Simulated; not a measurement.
**hypothetical NiPd2Ru: parallel and opposed starts**

Aim: find out whether hypothetical NiPd2Ru carries moments, and which collinear order costs least.

Program: an electronic-structure code. Level of theory: LDA; plane-wave spin-polarised DFT, collinear, default PAW files, relaxation of atoms and cell. Results are calculated unless marked as measured.

## Step 1: Set-up

It takes space group P4/mmm (No. 123, tetragonal). The conventional cell has a = 3.965 Å, b = 3.965 Å, c = 3.741 Å, α = 90.00°, β = 90.00°, γ = 90.00°. Nearest to Ru lie 8 Pd at 2.73 Å and 4 Ni at 2.80 Å. Nearest to Ni lie 8 Pd at 2.73 Å and 4 Ru at 2.80 Å. Nearest to Pd lie 4 Ru at 2.73 Å and 4 Ni at 2.73 Å and 4 Pd at 2.80 Å. invented: FeNiPt2 (P4/mmm) with Pd for Pt, Ru for Fe. Farther neighbours are not listed.

## Step 2: A first, coarse relaxation

Cell and atoms are relaxed together, until forces and stress fall under their thresholds.

The input, input.yaml:

```yaml
crystal:
  lattice:
    - [3.965214, 0.0, 0.0]
    - [0.0, 3.965214, 0.0]
    - [0.0, 0.0, 3.740857]
  atoms:
    - { symbol: Ru, position: [0.0, 0.0, 0.0] }
    - { symbol: Ni, position: [0.5, 0.5, 0.0], spin: 1.0 }
    - { symbol: Pd, position: [0.5, 0.0, 0.5] }
    - { symbol: Pd, position: [0.0, 0.5, 0.5] }
magnetization:
  spin_polarized: true
kpoints:
  mp_grid: { grid: [6, 6, 8] }
hamiltonian:
  xc: lda
scf:
  occupations: { method: fermi_dirac, width: 0.15 }
  lower_state_search: "off"
relax:
  adjacent_minimum: "off"
  f_tol: 0.05
  max_steps: 40
  cell: { stress_tol: 0.5 }
```

Command:

```bash
> dft run input.yaml --threads 2 --pin off --max-ram 5120MiB --backend cpu --events-out ev --progress --plain --runs-dir out
```

Numbers of over 12 decimals in the logs are rounded to 6 here.

Output:

```text
band count auto-derived: 44 (N_el = 70.0; filled up to band 35; 43 by the electrons, moments and atoms)
Engine: dft, aarch64-unknown-linux-gnu
Pseudopotentials: kind: paw
Pseudopotential: Ru, paw, valence charge 16, recommended cutoff 420 eV (normal), Ru.paw
Pseudopotential: Ni, paw, valence charge 18, recommended cutoff 420 eV (normal), Ni.paw
Pseudopotential: Pd, paw, valence charge 18, recommended cutoff 420 eV (normal), Pd.paw
Functional definition: SPW92
  exchange = slater_x
  correlation = pw_c
Crystal: 4 atoms, lattice volume = 58.817 Å³
Basis set: ecut = 420 eV, 1125 PW (Γ)
Bands: 44, of which v1, the nominal top of the filled ones, is band 35 counted from 1 (34 counted from 0)
Symmetry: 16 space group operations
Space group: P4/mmm (ITA 123), of the structure as read, at distance tolerance 3.9e-5 Å
Magnetic group: BNS 123.339 (UNI 999), of the structure as read, at distance tolerance 3.9e-5 Å
k-points: 50 of 288
Non-local potential: Ru, projectors of the file, l = 0: 3, l = 1: 2, l = 2: 2, l = 3: 1
Non-local potential: Ni, projectors of the file, l = 0: 3, l = 1: 2, l = 2: 3, l = 3: 1
Non-local potential: Pd, projectors of the file, l = 0: 2, l = 1: 2, l = 2: 2, l = 3: 1
PAW form: soft (Blöchl's): semilocal exchange-correlation on the pseudo side does not see the compensation charge
PAW frozen core: Ru, regenerated for the run's functional, and the local potential with it (the file was generated under x = pbe(κ = 0.804, μ = 0.219515), c = pbe(β = 0.066725))
PAW frozen core: Ni, regenerated for the run's functional, and the local potential with it (the file was generated under x = pbe(κ = 0.804, μ = 0.219515), c = pbe(β = 0.066725))
PAW frozen core: Pd, regenerated for the run's functional, and the local potential with it (the file was generated under x = pbe(κ = 0.804, μ = 0.219515), c = pbe(β = 0.066725))
PAW one-centre angular grid: Ru, 590 points (default); XC on 64 Gauss nodes
PAW one-centre angular grid: Ni, 590 points (default); XC on 64 Gauss nodes
PAW one-centre angular grid: Pd, 590 points (default); XC on 64 Gauss nodes
Initial density: superposition of atomic densities (chi_scale 0.1, normalization cell)
Starting moments: Σ|m| = 1 μB on 1 of 4 sites
Initial wavefunctions: pseudopotential atomic-orbital guess
Functional: x = slater, c = lda
SCF iter   1: F=—  HF=-25231.912355 eV  |F-HF|=—  |Δ(HF+E_count)|=         —  Δρ=2.10e-1 (↑1.44e-1 ↓2.10e-1)  dr2=9.53e1  dr2_m=1.58e0  M=0.120 μB ∫|m|=0.143 μB  β_m=0.30  ethr=3.10e-3  ⟨swp⟩=5.5  Hψ=14739  notcnv=0  defer=7
preconditioner: auto → Kerker (q_TF=auto, 2.809 Å⁻¹)  [metal: Δε(μ)=0.007 eV  Ē_g=8.389 eV  σ=0.150 eV  W_gap=0.01  n_scr=26 (ndim 8)  ℏωp=29.8 eV  f_vac=0.000  D(μ)=6.34/eV (n_scr^D=80)]
spin=Collinear: Kerker preconditioning applied to the charge; magnetization (m = ρ↑ − ρ↓) channel mixes plain (no charge-response kernel on spin).
SCF iter   2: F=—  HF=-25221.684723 eV  |F-HF|=—  |Δ(HF+E_count)|=    1.02e1  Δρ=7.95e-2 (↑7.95e-2 ↓6.11e-2)  dr2=7.43e0  dr2_m=1.17e-1  M=0.534 μB ∫|m|=0.575 μB  β_m=0.30  ethr=3.10e-3  ⟨swp⟩=4.0  Hψ=10595  notcnv=0  defer=49
SCF iter   3: F=—  HF=-25220.561086 eV  |F-HF|=—  |Δ(HF+E_count)|=    1.12e0  Δρ=7.51e-2 (↑3.50e-2 ↓7.51e-2)  dr2=9.23e0  dr2_m=4.06e-1  M=0.257 μB ∫|m|=0.295 μB  β_m=0.30  ethr=3.10e-3  ⟨swp⟩=2.0  Hψ=9541  notcnv=0  defer=64
SCF iter   4: F=—  HF=-25220.029236 eV  |F-HF|=—  |Δ(HF+E_count)|=   5.32e-1  Δρ=8.54e-2 (↑6.88e-2 ↓8.54e-2)  dr2=1.06e1  dr2_m=4.86e-2  M=0.753 μB ∫|m|=0.781 μB  β_m=1.00  ethr=3.10e-3  ⟨swp⟩=2.7  Hψ=6712  notcnv=0  defer=65
SCF iter   5: F=—  HF=-25219.558623 eV  |F-HF|=—  |Δ(HF+E_count)|=   4.71e-1  Δρ=1.87e-2 (↑1.68e-2 ↓1.87e-2)  dr2=1.92e-1  dr2_m=1.15e-1  M=0.549 μB ∫|m|=0.594 μB  β_m=0.30  ethr=3.10e-3  ⟨swp⟩=2.0  Hψ=6794  notcnv=0  defer=70
[...]
SCF 1 converged in 26 iterations: F = -25219.565395 eV  dr2 = 4.04e-9
[...]
relax step   1: F+E_penalty+E_count = -25219.56539536 eV  Δ(F+E_penalty+E_count) = +0.000e0 eV  max|allowed force component| = 7.021e-29 eV/Å  Δτ_max = 0.0000 Å  P = -22.950 GPa  Ω = 58.817 Å³  (26 SCF iters, dr2 threshold 1.00e-7 eV, accepted)
[...]
relax step   2: F+E_penalty+E_count = -25220.15144258 eV  Δ(F+E_penalty+E_count) = -5.860e-1 eV  max|allowed force component| = 9.861e-30 eV/Å  Δτ_max = 0.0000 Å  P = +1.624 GPa  Ω = 51.634 Å³  energy of the carried Pulay correction = +1.824e-3 eV  (15 SCF iters, dr2 threshold 4.00e-7 eV, accepted)
[...]
relax step   4: F+E_penalty+E_count = -25220.18650545 eV  Δ(F+E_penalty+E_count) = -3.406e-3 eV  max|allowed force component| = 3.787e-29 eV/Å  Δτ_max = 0.0000 Å  P = +0.224 GPa  Ω = 51.850 Å³  energy of the carried Pulay correction = +1.774e-3 eV  (9 SCF iters, dr2 threshold 4.00e-7 eV, accepted)
[...]
relax step   5: F+E_penalty+E_count = -25220.18461386 eV  Δ(F+E_penalty+E_count) = +1.892e-3 eV  max|allowed force component| = 3.865e-29 eV/Å  Δτ_max = 0.0000 Å  P = +0.237 GPa  Ω = 51.850 Å³  stress off target by 2.66e-1 GPa  SCF on the basis re-selected at this cell (its energy is not comparable with the rows above)  (6 SCF iters)
basis re-selected at this cell: Δ(F+E_penalty+E_count) = +1.892e-3 eV, ΔP = +0.013 GPa vs the last step (what re-selecting the basis moved, of the pressure what is left beyond the Pulay correction that the steps carried, after the strain that the cell walked since its last selection, with what the two solves' SCF thresholds leave and, on support functions, any second-order correction that the steps lacked; it is no measure of the basis error at this ecutwfc). The dense FFT grid was sized anew with the basis: this SCF ran on 25×25×27 points, the steps before it on 27×27×27, so part of this shift can come from that change (see relax.cell in the input reference). [rest of the remark cut]
SCF converged after 6 iterations
Magnetization: -0.0000 μB (35.0000 up, 35.0000 down)
Absolute magnetization: 0.0000 μB (∫|ρ↑−ρ↓|, with the PAW one-centre terms)
Spin contamination: 0.0000 ħ² per cell (⟨S²⟩ above its minimum at these occupations)
Per-site moments (μB) at R_I (Å): [(-6.1217482733587755e-6, 1.084302), (-8.55316483065361e-6, 1.084302), (-1.3598963751280531e-6, 1.084302), (-1.3598963748382713e-6, 1.084302)]
Free energy (F): -25220.184614 eV
Harris-Foulkes:  -25220.184614 eV  (|F-HF|=5.82e-11)
Internal energy: -25219.741084 eV  (E = F + TS)
E sigma→0 (E₀):  -25219.962849 eV
Entropy (-TS):   -0.443530 eV (-110.882 meV/atom)
Fermi energy:    21.395563 eV
--- Per-component energies (eV) ---
  E_band       = -549.007555
  E_kinetic    = 1828.615938
  E_local      = -8108.203939  (includes V_loc(G=0)·N_el)
  E_nonlocal   = 1434.022642
  E_hartree    = 3242.769179
  E_xc         = -611.421752
  E_vxc        = -773.587857  (∫ρ·V_xc dr)
  E_paw        = -12150.582333  (= ΣΔE_a)
  E_vpaw       = -1415.393728  (= ΣTr[D̂ρ^β])
  E_aug_tail   = 0.000519  (compensation charges beyond the density's cutoff)
  E_ewald      = -10857.308611
  E_core_change = 2.367273  (= ΣΔE_core)
  E_smearing   = -0.443530  (= −TS)
  E_closure    = 0.000000  (closes the sum)
  Σ components = -25220.184614   (vs F -25220.184614, Δ=0.00e0)
--- Forces (eV/Å), atoms counted from 1 ---
  atom   1  Ru     0.00000000    -0.00000000     0.00000000
  atom   2  Ni     0.00000000     0.00000000     0.00000000
  atom   3  Pd    -0.00000000     0.00000000     0.00000000
  atom   4  Pd     0.00000000     0.00000000     0.00000000
  max |Σ_I F_I| component: 5.05e-29 eV/Å
--- Stress (GPa, compression-positive) ---
        0.265753       0.000000       0.000000
        0.000000       0.265753       0.000000
        0.000000       0.000000       0.178785
  P = ⅓ Tr σ = 0.2368 GPa (2.368 kbar)
--- Relaxed structure (4 steps of the walk, 4 accepted, 1 SCFs on fresh bases) ---
  F+E_penalty+E_count = -25220.18461386 eV   max|allowed force component| = 3.865e-29 eV/Å   (the final SCF, on the basis selected at the relaxed cell)
  cell:  # Å, volume = 51.8504 Å³
    - [3.717418, 0, 0.0]
    - [0, 3.717418, 0.0]
    - [0.0, 0.0, 3.752058]
  atoms:
    - { symbol: Ru, position: [0, 0, 0.0] }
    - { symbol: Ni, position: [0.500000, 0.500000, 0.0] }
    - { symbol: Pd, position: [0.500000, 0, 0.500000] }
    - { symbol: Pd, position: [0, 0.500000, 0.500000] }
```

Run time: 55 s. Hardware: 2 threads of Arm Neoverse V1, shared host; peak memory 0.48 GiB; 1.8 min of CPU time.

Relaxation path:

```tsv
step	energy less that of the first step (eV)	largest force component (eV/Å)	pressure (GPa)	volume (Å³)
1	0.0000	0.0000	-22.95	58.82
2	-0.5860	0.0000	1.62	51.63
3	-0.6177	0.0000	0.40	51.82
4	-0.6211	0.0000	0.22	51.85
5*	-0.6192	0.0000	0.24	51.85
```

Relaxation steps marked * repeat the geometry before them on a plane-wave basis chosen anew for their cell, so energy and pressure can jump there.

The run keeps the 16 symmetry operations that it works with, so distortions that break them were not tested.

```tsv
conventional cell, symmetrised	before	after	change
a (Å)	3.965	3.717	-6.2 %
b (Å)	3.965	3.717	-6.2 %
c (Å)	3.741	3.752	+0.3 %
volume (Å³/atom)	14.70	12.96	-11.8 %
```

The relaxed structure:

```xyz
4
Lattice="3.7174 0.0000 0.0000 0.0000 3.7174 0.0000 0.0000 0.0000 3.7521" Properties=species:S:1:pos:R:3 pbc="T T T"
Ru    0.0000    0.0000    0.0000
Ni    1.8587    1.8587    0.0000
Pd    1.8587    0.0000    1.8760
Pd    0.0000    1.8587    1.8760
```

The relaxation ends with a pressure of 0.24 GPa.

## Step 3: Relaxation

This relaxation starts from the cell in which the run before ended, with a plane-wave basis chosen for that cell.

input.yaml, the sections that differ from step 2:

```yaml
crystal:
  lattice:
    - [3.71741764, 0.0, 0.0]
    - [0.0, 3.71741764, 0.0]
    - [0.0, 0.0, 3.75205822]
  atoms:
    - { symbol: Ru, position: [0.0, 0.0, 0.0] }
    - { symbol: Ni, position: [0.5, 0.5, 0.0], spin: 1.0 }
    - { symbol: Pd, position: [0.5, 0.0, 0.5] }
    - { symbol: Pd, position: [0.0, 0.5, 0.5] }
kpoints:
  mp_grid: { grid: [10, 10, 10] }
relax:
  adjacent_minimum: "off"
  f_tol: 0.01
  max_steps: 60
  cell: {}
# magnetization, hamiltonian, scf: as in step 2
```

Output:

```text
[...]
Crystal: 4 atoms, lattice volume = 51.850 Å³
Basis set: ecut = 420 eV, 1021 PW (Γ)
Bands: 44, of which v1, the nominal top of the filled ones, is band 35 counted from 1 (34 counted from 0)
Symmetry: 16 space group operations
[...]
k-points: 126 of 1000
[...]
Starting moments: Σ|m| = 1 μB on 1 of 4 sites
[...]
SCF iter   1: F=—  HF=-25232.313792 eV  |F-HF|=—  |Δ(HF+E_count)|=         —  Δρ=2.17e-1 (↑1.47e-1 ↓2.17e-1)  dr2=8.93e1  dr2_m=1.57e0  M=0.116 μB ∫|m|=0.141 μB  β_m=0.30  ethr=3.10e-3  ⟨swp⟩=5.5  Hψ=37399  notcnv=0  defer=22
[...]
SCF iter  24: F=-25220.177281 eV  HF=-25220.177281 eV  |F-HF|=8.40e-10  |Δ(HF+E_count)|=  9.20e-10  Δρ=8.73e-7 (↑7.10e-7 ↓8.73e-7)  dr2=9.60e-10  dr2_m=3.46e-11  M=0.000 μB ∫|m|=0.000 μB  ethr=3.71e-11  ⟨swp⟩=1.5  Hψ=24060  notcnv=0
[...]
SCF 1 converged in 24 iterations: F = -25220.177281 eV  dr2 = 9.60e-10
[...]
relax step   1: F+E_penalty+E_count = -25220.17728115 eV  Δ(F+E_penalty+E_count) = +0.000e0 eV  max|allowed force component| = 5.128e-29 eV/Å  Δτ_max = 0.0000 Å  P = +0.287 GPa  Ω = 51.850 Å³  (24 SCF iters, dr2 threshold 1.00e-7 eV, accepted)
[...]
relax step   2: F+E_penalty+E_count = -25220.17732908 eV  Δ(F+E_penalty+E_count) = -4.792e-5 eV  max|allowed force component| = 2.958e-29 eV/Å  Δτ_max = 0.0000 Å  P = -0.103 GPa  Ω = 51.929 Å³  energy of the carried Pulay correction = -2.534e-5 eV  (9 SCF iters, dr2 threshold 3.17e-7 eV, accepted)
[...]
relax step   4: F+E_penalty+E_count = -25220.17736505 eV  Δ(F+E_penalty+E_count) = -2.110e-5 eV  max|allowed force component| = 2.071e-29 eV/Å  Δτ_max = 0.0000 Å  P = -0.017 GPa  Ω = 51.912 Å³  stress off target by 4.52e-2 GPa  SCF on the basis re-selected at this cell (its energy is not comparable with the rows above)  (7 SCF iters)
basis re-selected at this cell: Δ(F+E_penalty+E_count) = -2.110e-5 eV, ΔP = +0.000 GPa vs the last step (what re-selecting the basis moved, of the pressure what is left beyond the Pulay correction that the steps carried, after the strain that the cell walked since its last selection, with what the two solves' SCF thresholds leave and, on support functions, any second-order correction that the steps lacked; it is no m [...]
SCF converged after 7 iterations
Magnetization: 0.0000 μB (35.0000 up, 35.0000 down)
Absolute magnetization: 0.0000 μB (∫|ρ↑−ρ↓|, with the PAW one-centre terms)
[...]
Per-site moments (μB) at R_I (Å): [(1.684787175794265e-7, 1.085148), (5.109829696878005e-7, 1.085148), (4.5772219952312275e-8, 1.085148), (4.57722198017661e-8, 1.085148)]
Free energy (F): -25220.177365 eV
[...]
Internal energy: -25219.723485 eV  (E = F + TS)
E sigma→0 (E₀):  -25219.950425 eV
Entropy (-TS):   -0.453880 eV (-113.470 meV/atom)
Fermi energy:    21.360283 eV
[...]
--- Stress (GPa, compression-positive) ---
       -0.003204       0.000000       0.000000
        0.000000      -0.003204       0.000000
        0.000000       0.000000      -0.045214
  P = ⅓ Tr σ = -0.0172 GPa (-0.172 kbar)
--- Relaxed structure (3 steps of the walk, 3 accepted, 1 SCFs on fresh bases) ---
[...]
cell:  # Å, volume = 51.9117 Å³
    - [3.720317, 0, 0.0]
    - [0, 3.720317, 0.0]
    - [0.0, 0.0, 3.750638]
  atoms:
    - { symbol: Ru, position: [0, 0, 0.0] }
    - { symbol: Ni, position: [0.5, 0.5, 0.0] }
    - { symbol: Pd, position: [0.5, 0, 0.5] }
    - { symbol: Pd, position: [0.0, 0.5, 0.5] }
```

Elapsed: 89 s, on 2 threads; peak memory 0.64 GiB.

Little changed from the start: no atom moved by 0.005 Å and no cell edge by 0.1 %.

(Part 1 of 2 ends here.)

[Logs and program files are shortened in this print: banners, set-up blocks, solver, clock and traceback lines can be left out without a mark of their own.]

[Logs are printed without paths, hosts, clocks, repeated set-up lines and the standing remarks that a program may print on its own settings, such as how far it seeks lower states.]

[Hosts, paths, dates, database ids (printed as entryN), source tags and the programs' standing remarks are cut or masked in the printed files.]

[Where a cell is said to come from a database of computed structures, the database is the Materials Project.]
